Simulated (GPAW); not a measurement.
# Calculated records

### SrAlSiH (P3m1): one start, several treatments of the self-energy

The structure is trigonal, space group P3m1 (No. 156). The conventional cell has a = 4.229 Å, b = 4.229 Å, c = 4.965 Å, α = 90.00°, β = 90.00°, γ = 120.00°. Sr has 3 H at 2.50 Å and 3 Si at 3.29 Å nearest. Nearest to Al lie 1 H at 1.75 Å and 3 Si at 2.49 Å. Si has 3 Al at 2.49 Å and 3 Sr at 3.29 Å and 3 H at 3.30 Å nearest. Nearest to H lie 1 Al at 1.75 Å and 3 Sr at 2.50 Å. Farther neighbours are not listed.

```
Sr Al Si H
1.0
     4.22939    0.00000    0.00000
    -2.11470    3.66276    0.00000
     0.00000    0.00000    4.96478
Sr Al Si H
1 1 1 1
Direct
  0.00000 0.00000 0.00018
  0.66667 0.33333 0.46043
  0.33333 0.66667 0.55473
  0.66667 0.33333 0.10765
```

| Property | Result |
| --- | --- |
| method | DFT, LDA, plane waves, PAW (and 3 further levels or steps) |
| program | GPAW 26.7.0 |
| settings of one run | cutoff 600 eV, GPAW PAW setups 1.2.1 data release, 3×3×2 k-mesh, nbands 268 |
| cost | 6 runs, 2.9 min in all on 4 MPI ranks of Arm Neoverse V2, shared host (the runs of this entry) |
| notes | The cell and positions are those that the Materials Project relaxed with its own functionals (PBE, PBE+U or r2SCAN), kept fixed. Limits: no spin-orbit coupling. Bands and cutoff are finite, so the gap is not at the basis limit. The miss can reach some tenths of an eV and take either sign; the mesh is an error of its own. The 3×3×2 mesh is coarse for this cell, which bears on the long-range parts of exchange and screening. |
| G0W0, Godby-Needs plasmon pole | 1.494 eV |
| one-shot HSE06 | 1.650 eV |
| G0W0, extrapolated in the cutoff | 1.623 eV |
| one-shot PBE0 | 2.283 eV |
| G0W0, full frequency, Hilbert transform | 1.490 eV |
| known limits | not at the basis limit; no spin-orbit coupling; coarse k mesh |

One-shot HSE06: +0.155 eV against G0W0, Godby-Needs plasmon pole. G0W0, extrapolated in the cutoff: +0.129 eV against G0W0, Godby-Needs plasmon pole, at other bands or cutoff, so not like for like.

[Paths, hosts, dates, memory and timing lines, banners, echoed tables and standing remarks are left out of the program output.]

[Logs are printed without paths, hosts, clocks, repeated set-up lines and the standing remarks that a program may print on its own settings, such as how far it seeks lower states.]

[Runs of the session that timed out or met a known fault of the program may be left out.]

[Hosts, paths, dates, database ids (printed as entryN), source tags and the programs' standing remarks are cut or masked in the printed files.]
